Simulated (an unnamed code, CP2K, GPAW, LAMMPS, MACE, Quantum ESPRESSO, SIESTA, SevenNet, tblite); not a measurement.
# CP2K on amorphous 63SiO2-37Rb2O (mol %) (105 atoms): settings against a plane-wave reference

How near does CP2K come to plane waves for amorphous 63SiO2-37Rb2O (mol %) (105 atoms)?

Method: the method is named at each step, in CP2K 2026.2.

### 1. The structure

The cell holds 105 atoms: 22 Si, 26 Rb and 57 O. Cell: a = 12.074 Å, b = 12.074 Å, c = 12.074 Å, α = 90.0°, β = 90.0°, γ = 90.0°. 105 atoms (22 Si, 26 K, 57 O) placed at random at 2.46 g/cm³, melted at 5000 K for 10 ps at fixed volume with the Morse and Coulomb pair potential with partial charges (Pedone, Malavasi, Menziani, Cormack and Segre, J. Phys. Chem. B 110, 11780 (2006)). Quenched from 5000 K to 300 K at 1000 K/ps and fixed volume, held 10 ps at zero pressure, then minimised at fixed cell. Then K was replaced by Rb and the cell scaled by 1.013 (the potential has no terms for the new elements, so the cell is a start for a DFT relaxation).

The yardstick, on the same geometry:

```
method                                           : Kohn-Sham DFT, PBE, PAW, plane waves (unnamed code); cutoff 420 eV, Γ point, fermi-dirac smearing of 0.05 eV; PAW set soft_2
r.m.s. force component                           : 0.6148 eV/Å
longest force                                    : 2.268 eV/Å
pressure                                         : 4.895 GPa
gap (highest filled to lowest empty level) : 2.875 eV
SCF cycles                                       : 9
time                                             : 34 s on 4 threads of Arm Neoverse V1, shared host
CPU time                                         : 2.2 min
```

### 2. PBE, DZVP-UZH, 600/50 Ry, OT DIIS

Method: Kohn-Sham DFT, PBE, GTH-PBE pseudopotentials, Gaussian and plane waves, DZVP-MOLOPT (UZH set), orbital transformation.

The input, input.inp:

```
&GLOBAL
  PROJECT cell
  RUN_TYPE ENERGY_FORCE
  PRINT_LEVEL LOW
&END GLOBAL
&FORCE_EVAL
  METHOD QS
  STRESS_TENSOR ANALYTICAL
  &DFT
    BASIS_SET_FILE_NAME BASIS_MOLOPT_UZH
    POTENTIAL_FILE_NAME POTENTIAL_UZH
    &MGRID
      CUTOFF 600
      REL_CUTOFF 50
      NGRIDS 5
    &END MGRID
    &QS
      EPS_DEFAULT 1.0E-12
    &END QS
    &SCF
      SCF_GUESS ATOMIC
      EPS_SCF 1.0E-06
      MAX_SCF 30
      &OT
        MINIMIZER DIIS
        PRECONDITIONER FULL_ALL
        ENERGY_GAP 0.001
      &END OT
      &OUTER_SCF
        EPS_SCF 1.0E-06
        MAX_SCF 8
      &END OUTER_SCF
      &PRINT
        &RESTART OFF
        &END RESTART
      &END PRINT
    &END SCF
    &XC
      &XC_FUNCTIONAL PBE
      &END XC_FUNCTIONAL
    &END XC
    &PRINT
      &MULLIKEN ON
      &END MULLIKEN
      &HIRSHFELD ON
        SHAPE_FUNCTION DENSITY
      &END HIRSHFELD
      &MO_CUBES
        NHOMO 1
        NLUMO 4
        WRITE_CUBE F
      &END MO_CUBES
    &END PRINT
  &END DFT
  &SUBSYS
    &CELL
      A 12.07362 0.00000 0.00000
      B 0.00000 12.07362 0.00000
      C 0.00000 0.00000 12.07362
    &END CELL
    &COORD
      SCALED
      Si 0.06726 0.60014 0.80893
      Si 0.86785 0.73298 0.26132
      Si 0.78584 0.58331 0.47052
      Si 0.53605 0.31767 0.91874
      Si 0.33370 0.05243 0.66834
      Si 0.03017 0.63611 0.55050
      Si 0.61380 0.63325 0.67689
      Si 0.02831 0.19770 0.42437
      Si 0.23605 0.11488 0.26815
      Si 0.49035 0.12833 0.35591
      Si 0.57812 0.92966 0.93462
      Si 0.43272 0.82008 0.74512
      Si 0.82714 0.69351 0.82426
      Si 0.91317 0.85654 0.62733
      Si 0.71571 0.74222 0.05352
      Si 0.05515 0.20413 0.89001
      Si 0.63490 0.48698 0.07969
      Si 0.23204 0.78308 0.88118
      Si 0.29969 0.25483 0.81885
      Si 0.58429 0.12537 0.09767
      Si 0.23118 0.59322 0.37008
      Si 0.06773 0.06648 0.65558
      Rb 0.63768 0.82344 0.44380
      Rb 0.95707 0.49308 0.03561
      Rb 0.74863 0.25508 0.49832
      Rb 0.28056 0.06664 0.00857
      Rb 0.88716 0.24346 0.11860
      Rb 0.12034 0.88751 0.40312
      Rb 0.98682 0.02581 0.18136
      Rb 0.50013 0.31528 0.62481
      Rb 0.13543 0.75638 0.17169
      Rb 0.78824 0.15378 0.89425
      Rb 0.37715 0.36643 0.25733
      Rb 0.70771 0.30852 0.27262
      Rb 0.37204 0.54041 0.88049
      Rb 0.28734 0.29778 0.48944
      Rb 0.31055 0.53339 0.65046
      Rb 0.05991 0.36595 0.67354
      Rb 0.36101 0.90290 0.43802
      Rb 0.98498 0.91555 0.90721
      Rb 0.98407 0.45971 0.31316
      Rb 0.19421 0.40020 0.06664
      Rb 0.77994 0.00285 0.33883
      Rb 0.62346 0.01845 0.62963
      Rb 0.39196 0.87259 0.13974
      Rb 0.38638 0.62116 0.15612
      Rb 0.78454 0.41796 0.84444
      Rb 0.53380 0.47066 0.41215
      O 0.11734 0.61251 0.45297
      O 0.71300 0.10619 0.11221
      O 0.96954 0.30464 0.89135
      O 0.48270 0.87064 0.85881
      O 0.68860 0.62890 0.55964
      O 0.27589 0.32126 0.70943
      O 0.93848 0.83808 0.29416
      O 0.21473 0.91040 0.87399
[... 45 atom lines left out ...]
      O 0.12981 0.13608 0.35391
      O 0.07814 0.59532 0.67171
      O 0.02057 0.12706 0.54348
      O 0.53622 0.53082 0.68744
    &END COORD
    &KIND Si
      BASIS_SET DZVP-MOLOPT-PBE-GTH-q4
      POTENTIAL GTH-PBE-q4
    &END KIND
    &KIND Rb
      BASIS_SET DZVP-MOLOPT-PBE-GTH-q9
      POTENTIAL GTH-PBE-q9
    &END KIND
    &KIND O
      BASIS_SET DZVP-MOLOPT-PBE-GTH-q6
      POTENTIAL GTH-PBE-q6
    &END KIND
  &END SUBSYS
  &PRINT
    &FORCES ON
    &END FORCES
    &STRESS_TENSOR ON
    &END STRESS_TENSOR
  &END PRINT
&END FORCE_EVAL
```

Started as:

```console
OMP_NUM_THREADS=2 cp2k.psmp -i input.inp > output.txt
```

Numbers of over 12 decimals in the logs are rounded to 6 here.

What it wrote:

```text
CP2K| version string:                                       CP2K version 2026.2
 CP2K| Input file name                                                 input.inp
 GLOBAL| Basis set file name                                    BASIS_MOLOPT_UZH
 GLOBAL| Potential file name                                       POTENTIAL_UZH
 GLOBAL| Run type                                                   ENERGY_FORCE
 GLOBAL| Total number of message passing processes                             1
 GLOBAL| Number of threads for this process                                    2
 TOTAL NUMBERS AND MAXIMUM NUMBERS
  Total number of            - Atomic kinds:                                   3
                             - Atoms:                                        105
                             - Shell sets:                                   105
                             - Shells:                                       551
                             - Primitive Cartesian functions:                555
                             - Cartesian basis functions:                   1496
                             - Spherical basis functions:                   1391
  Maximum angular momentum of- Orbital basis functions:                        2
                             - Local part of the GTH pseudopotential:          2
                             - Non-local part of the GTH pseudopotential:      3
 SCF PARAMETERS         Density guess:                                    ATOMIC
                        max_scf:                                              30
                        eps_scf:                                        1.00E-06
                        Outer loop SCF in use
                        eps_scf                                         1.00E-06
                        max_scf                                                8
 Extrapolation method: initial_guess
 Number of electrons:                                                        664
[... lines left out ...]
  Step     Update method      Convergence         Total energy    Change
[... lines left out ...]
  Total energy:                                             -1630.849042
[... lines left out ...]
                                         using   7 DIIS vectors
                                         safer DIIS on
  Preconditioner : FULL_ALL            : diagonalization, state selective
  Precond_solver : DEFAULT
  stepsize       :    0.15000000                  energy_gap     :    0.00100000
  eps_taylor     :   0.10000E-15                  max_taylor     :             4
  ----------------------------------- OT ---------------------------------------
  Step     Update method      Convergence         Total energy    Change
[...]
4 OT DIIS     0.15E+00     0.00000216     -1630.8515552604 -2.60E-05
     5 OT DIIS     0.15E+00     0.00000080     -1630.8515553429 -8.24E-08
  *** SCF run converged in     5 steps ***
  Electronic density on regular grids:       -664.0000000000        0.0000000000
  Core density on regular grids:              663.9999999995       -0.0000000005
  Total charge density on r-space grids:       -0.0000000005
  Total charge density g-space grids:          -0.0000000005
  Overlap energy of the core charge distribution:               9.66546e-07
  Self energy of the core charge distribution:              -3815.532311
  Core Hamiltonian energy:                                   1011.810053
  Hartree energy:                                            1504.189878
  Exchange-correlation energy:                               -331.319176
  Total energy:                                             -1630.851555
  outer SCF iter =    2 RMS gradient =   0.80E-06 energy =      -1630.8515553429
  outer SCF loop converged in   2 iterations or   35 steps
 !-----------------------------------------------------------------------------!
                     Mulliken Population Analysis
 #  Atom  Element  Kind  Atomic population                           Net charge
       1     Si       1          2.980766                              1.019234
       2     Si       1          2.981802                              1.018198
       3     Si       1          2.963328                              1.036672
[...]
104     O        3          6.623502                             -0.623502
     105     O        3          6.783875                             -0.783875
 # Total charge                            664.000000                  0.000000
 !-----------------------------------------------------------------------------!
 !-----------------------------------------------------------------------------!
                           Hirshfeld Charges
  #Atom  Element  Kind  Ref Charge     Population                    Net charge
      1       Si     1       4.000          3.554                         0.446
      2       Si     1       4.000          3.602                         0.398
      3       Si     1       4.000          3.538                         0.462
[...]
104       O      3       6.000          6.275                        -0.275
    105       O      3       6.000          6.425                        -0.425
  Total Charge                                                            0.000
 !-----------------------------------------------------------------------------!
  Eigenvalues of the occupied subspace spin            1
      -0.85356408     -0.82908013     -0.82823192     -0.82701861
      -0.82576452     -0.81835483     -0.81604427     -0.81451076
      -0.81225086     -0.81186197     -0.81060936     -0.80904083
[...]
0.13949060      0.14188219      0.14478173      0.15042179
 Fermi Energy [eV] :    4.093185
  Using OT eigensolver for additional unoccupied orbitals spin            1
  Lowest Eigenvalues of the unoccupied subspace spin            1
 OT| Eigensolver reached convergence in 261 iterations
       0.25362533      0.27648431      0.29179978      0.30254153
 HOMO - LUMO gap [eV] :    2.808311
 ENERGY| Total FORCE_EVAL ( QS ) energy [hartree]          -1630.851555
 FORCES| Atomic forces [hartree/bohr]
 FORCES|   Atom     x               y               z               |f|
 FORCES|      1  5.20261025E-03  3.47426121E-02 -4.57451537E-03   3.54265781E-02
 FORCES|      2  1.88887521E-02 -2.93424669E-02 -1.03422718E-02   3.63968118E-02
 FORCES|      3  1.62087717E-02  1.87975031E-02  2.59996819E-03   2.49565670E-02
[...]
FORCES|    104 -6.92611864E-03 -1.11040252E-02  1.23977558E-02   1.80270587E-02
 FORCES|    105 -7.59901084E-03 -1.48390456E-02  1.67592518E-03   1.67556249E-02
 FORCES| Sum     4.33471658E-03  7.72869977E-03  1.23323843E-02
 FORCES| Total atomic force                                       1.51858576E-02
 STRESS| Analytical stress tensor [bar]
 STRESS|                        x                   y                   z
 STRESS|      x        3.94856250454E+04   6.48311910770E+03   5.87032436838E+03
 STRESS|      y        6.48311910770E+03   7.16174114829E+04  -1.04148439810E+04
 STRESS|      z        5.87032436838E+03  -1.04148439810E+04   5.58002000985E+04
 STRESS| 1/3 Trace                                             5.56344122089E+04
```

Banners, paths, timers and routine set-up lines are dropped from the logs unmarked, and long logs keep their key lines alone; longer cuts are marked.

Numbers from this run, and their distance from the reference:

```yaml
r_m_s_force_component: 0.6393 eV/Å
r_m_s_difference_of_force_components: 83.33 meV/Å
longest_difference_of_force_vectors: 327.2 meV/Å
force_difference_over_r_m_s_force: 13.55 %
slope_of_forces_against_the_reference_s: 1.032
correlation_of_force_components: 0.9919
spacing_of_highest_filled_and_lowest_empty_level: 2.808 eV
gap_difference: -0.0669 eV
pressure: 5.563 GPa
pressure_difference: 0.6686 GPa
```

Length of the force difference by element (eV/Å):

| element | atoms | mean | most |
| --- | --- | --- | --- |
| O | 57 | 0.13 | 0.23 |
| Rb | 26 | 0.096 | 0.24 |
| Si | 22 | 0.18 | 0.33 |

The surroundings of O73, which has 5 bonded neighbours where the commonest count for O is 3, nearest first, numbered as they follow in the input and with coordinates relative to it.

| atom | x | y | z | distance (Å) | bonds | Hirshfeld charge (e) | Fx | Fy | Fz (eV/Å) |
| --- | --- | --- | --- | --- | --- | --- | --- | --- | --- |
| O73 | 0.00 | 0.00 | 0.00 | 0.00 | 5 | -0.45 | 0.34 | -0.61 | 0.38 |
| Si10 | -0.71 | 1.33 | -0.52 | 1.60 | 4 | 0.41 | 0.07 | -0.54 | -1.54 |
| O72 | -0.28 | 1.38 | -2.19 | 2.61 | 3 | -0.28 | -0.71 | 0.31 | 0.23 |
| Rb23 | 1.07 | -2.35 | 0.54 | 2.64 | 5 | 0.42 | -0.22 | -1.00 | 0.04 |
| Rb39 | -2.27 | -1.39 | 0.47 | 2.71 | 6 | 0.39 | 0.60 | 0.13 | 0.35 |
| O68 | -0.18 | 2.71 | 0.07 | 2.72 | 7 | -0.42 | -0.03 | 0.94 | 0.54 |
| O81 | -2.37 | 1.24 | -0.69 | 2.76 | 5 | -0.27 | 0.34 | 0.15 | 0.93 |
| Rb43 | 2.79 | -0.18 | -0.73 | 2.89 | 5 | 0.38 | -0.01 | 0.25 | -0.25 |
| Rb44 | 0.90 | 0.00 | 2.78 | 2.93 | 5 | 0.41 | -0.12 | 0.14 | 0.82 |

Forces lie 14 % from the reference's.

The forces add up to 0.78 eV/Å instead of zero, usually a sign of too coarse a grid.

### 3. PBE, DZVP-MOLOPT-SR, 600/50 Ry, SIGN filter 1e-03, SCF 1e-04

Method: Kohn-Sham DFT, PBE, GTH-PBE pseudopotentials, Gaussian and plane waves, DZVP-MOLOPT-SR-GTH, linear-scaling purification of the density matrix.

The input, input.inp:

```
&GLOBAL
  PROJECT cell
  RUN_TYPE ENERGY_FORCE
  PRINT_LEVEL LOW
&END GLOBAL
&FORCE_EVAL
  METHOD QS
  STRESS_TENSOR ANALYTICAL
  &DFT
    BASIS_SET_FILE_NAME BASIS_MOLOPT
    POTENTIAL_FILE_NAME GTH_POTENTIALS
    &MGRID
      CUTOFF 600
      REL_CUTOFF 50
      NGRIDS 5
    &END MGRID
    &QS
      EPS_DEFAULT 1.0E-10
      LS_SCF T
    &END QS
    &LS_SCF
      PURIFICATION_METHOD SIGN
      EPS_FILTER 1.0E-03
      EPS_SCF 1.0E-04
      MAX_SCF 60
      S_PRECONDITIONER ATOMIC
      MIXING_FRACTION 0.45
      REPORT_ALL_SPARSITIES F
    &END LS_SCF
    &XC
      &XC_FUNCTIONAL PBE
      &END XC_FUNCTIONAL
    &END XC
    &PRINT
      &MULLIKEN ON
      &END MULLIKEN
    &END PRINT
  &END DFT
  &SUBSYS
    &CELL
      A 12.07362 0.00000 0.00000
      B 0.00000 12.07362 0.00000
      C 0.00000 0.00000 12.07362
    &END CELL
    &TOPOLOGY
      COORD_FILE_NAME structure.xyz
      COORD_FILE_FORMAT XYZ
    &END TOPOLOGY
    &KIND Si
      BASIS_SET DZVP-MOLOPT-SR-GTH-q4
      POTENTIAL GTH-PBE-q4
    &END KIND
    &KIND Rb
      BASIS_SET DZVP-MOLOPT-SR-GTH-q9
      POTENTIAL GTH-PBE-q9
    &END KIND
    &KIND O
      BASIS_SET DZVP-MOLOPT-SR-GTH-q6
      POTENTIAL GTH-PBE-q6
    &END KIND
  &END SUBSYS
  &PRINT
    &FORCES ON
    &END FORCES
    &STRESS_TENSOR ON
    &END STRESS_TENSOR
  &END PRINT
&END FORCE_EVAL
```

The input, structure.xyz:

```xyz
105

Si 0.81207 7.24586 9.76671
Si 10.47809 8.84972 3.15508
Si 9.48793 7.04266 5.68088
Si 6.47206 3.83543 11.09252
Si 4.02897 0.63302 8.06928
Si 0.36426 7.68015 6.64653
Si 7.41079 7.64562 8.17251
Si 0.34180 2.38695 5.12368
Si 2.84998 1.38702 3.23754
Si 5.92030 1.54941 4.29712
Si 6.98000 11.22436 11.28425
Si 5.22450 9.90133 8.99630
Si 9.98657 8.37318 9.95180
Si 11.02527 10.34154 7.57414
Si 8.64121 8.96128 0.64618
Si 0.66586 2.46459 10.74564
Si 7.66554 5.87961 0.96215
Si 2.80156 9.45461 10.63903
Si 3.61834 3.07672 9.88648
Si 7.05450 1.51367 1.17923
[... 81 atom lines left out ...]
O 1.56728 1.64298 4.27297
O 0.94343 7.18767 8.10997
O 0.24835 1.53407 6.56177
O 6.47412 6.40892 8.29989
```

What it wrote:

```text
CP2K| version string:                                       CP2K version 2026.2
 CP2K| Input file name                                                 input.inp
 GLOBAL| Basis set file name                                        BASIS_MOLOPT
 GLOBAL| Potential file name                                      GTH_POTENTIALS
 GLOBAL| Run type                                                   ENERGY_FORCE
 GLOBAL| Total number of message passing processes                             1
 GLOBAL| Number of threads for this process                                    2
[... lines left out ...]
 Re-scaling the density matrix to get the right number of electrons
[... lines left out ...]
 Density matrix:  iter, mu, trace error:  1  -0.100000000  -103.013128439
[... lines left out ...]
 Density matrix:  iter, mu, trace error:  2  -0.090000000   -90.987126132
[...]
Density matrix:  iter, mu, trace error:  3  -0.070000000   -61.972985819
[...]
Density matrix:  iter, mu, trace error:  4   0.047500000 ***************
[...]
Density matrix:  iter, mu, trace error:  4   0.119687500 ***************
[... lines left out ...]
 Density matrix:  iter, mu, trace error:  8   0.117187500 ***************
[... lines left out ...]
 KS_nw=0.450*KS + 0.550*KS_old
*********************************************************
 Deviation from idempotency:             Infinity
 Density matrix:  iter, mu, trace error:  1   0.115625000 ***************
 Deviation from idempotency:             Infinity
 Density matrix:  iter, mu, trace error:  2   0.125625000 ***************
[...]
Deviation from idempotency:             Infinity
 Density matrix:  iter, mu, trace error:  4   0.135625000 ***************
[...]
Deviation from idempotency:       9.324028099486
 Density matrix:  iter, mu, trace error:  6   0.128125000   363.500000000
 Deviation from idempotency:       9.324028099486
 Density matrix:  iter, mu, trace error:  7   0.126875000   363.500000000
 Deviation from idempotency:             Infinity
 Density matrix:  iter, mu, trace error:  8   0.126250000 ***************
 *   ___                                                                       *
 *  /   \                                                                      *
 * [ABORT]                                                                     *
 *  \___/                KS energy is an abnormal value (NaN/Inf).             *
 *    |                                                                        *
 *  O/|                                                                        *
 * /| |                                                                        *
```

The run ended with an error. Reason given: KS energy is an abnormal value (NaN/Inf).

Mean charges by element (e), by run and scheme:

| run | scheme | Si | Rb | O |
| --- | --- | --- | --- | --- |
| reference | Löwdin | +1.64 | +0.89 | -0.91 |
| CP2K PBE, DZVP-UZH, 600/50 Ry, OT DIIS | Mulliken | +1.04 | +0.73 | -0.74 |
| CP2K PBE, DZVP-UZH, 600/50 Ry, OT DIIS | Hirshfeld | +0.45 | +0.38 | -0.35 |

The reference's Löwdin charges lack the electrons that the projection spills, 0.069 e an atom on average.

### 4. What came out

```json
{"force difference from the reference": "CP2K PBE, DZVP-UZH, 600/50 Ry, OT DIIS, 14 %"}
```

In words: The PBE run in local orbitals differs by 14 % (CP2K PBE, DZVP-UZH, 600/50 Ry, OT DIIS); basis, grid and potentials can all enter. At the same functional, the gap of CP2K PBE, DZVP-UZH, 600/50 Ry, OT DIIS lies 0.07 eV below the reference's 2.88 eV. Charges hang on scheme and program or settings: among these rows the mean for Si runs from +0.45 to +1.64 e. The quench rate of 1000 K/ps is many orders above laboratory rates, so the cell is likely richer in defects and strain than a real sample. The network of bonds at the start is that of the classical potential that made the cell, and needn't be the one that DFT or experiment would give. The reference's stress is far from hydrostatic: its diagonal is 3.3, 6.5, 4.9 GPa, compression counted positive. The reference's pressure of 4.9 GPa belongs to a cell and atoms that aren't relaxed at this level. The electronic-structure runs sample only Γ, in a cell whose shortest periodic width is 12 Å.

[Also dropped from logs without a mark: logging warnings of Python, and SIESTA's first energy breakdown and zero terms.]

[Logs are printed without paths, hosts, clocks, repeated set-up lines and the standing remarks that a program may print on its own settings, such as how far it seeks lower states.]

[Hosts, paths, dates, database ids (printed as entryN), source tags and the programs' standing remarks are cut or masked in the printed files.]

[This study's Quantum ESPRESSO runs used version 7.5.]
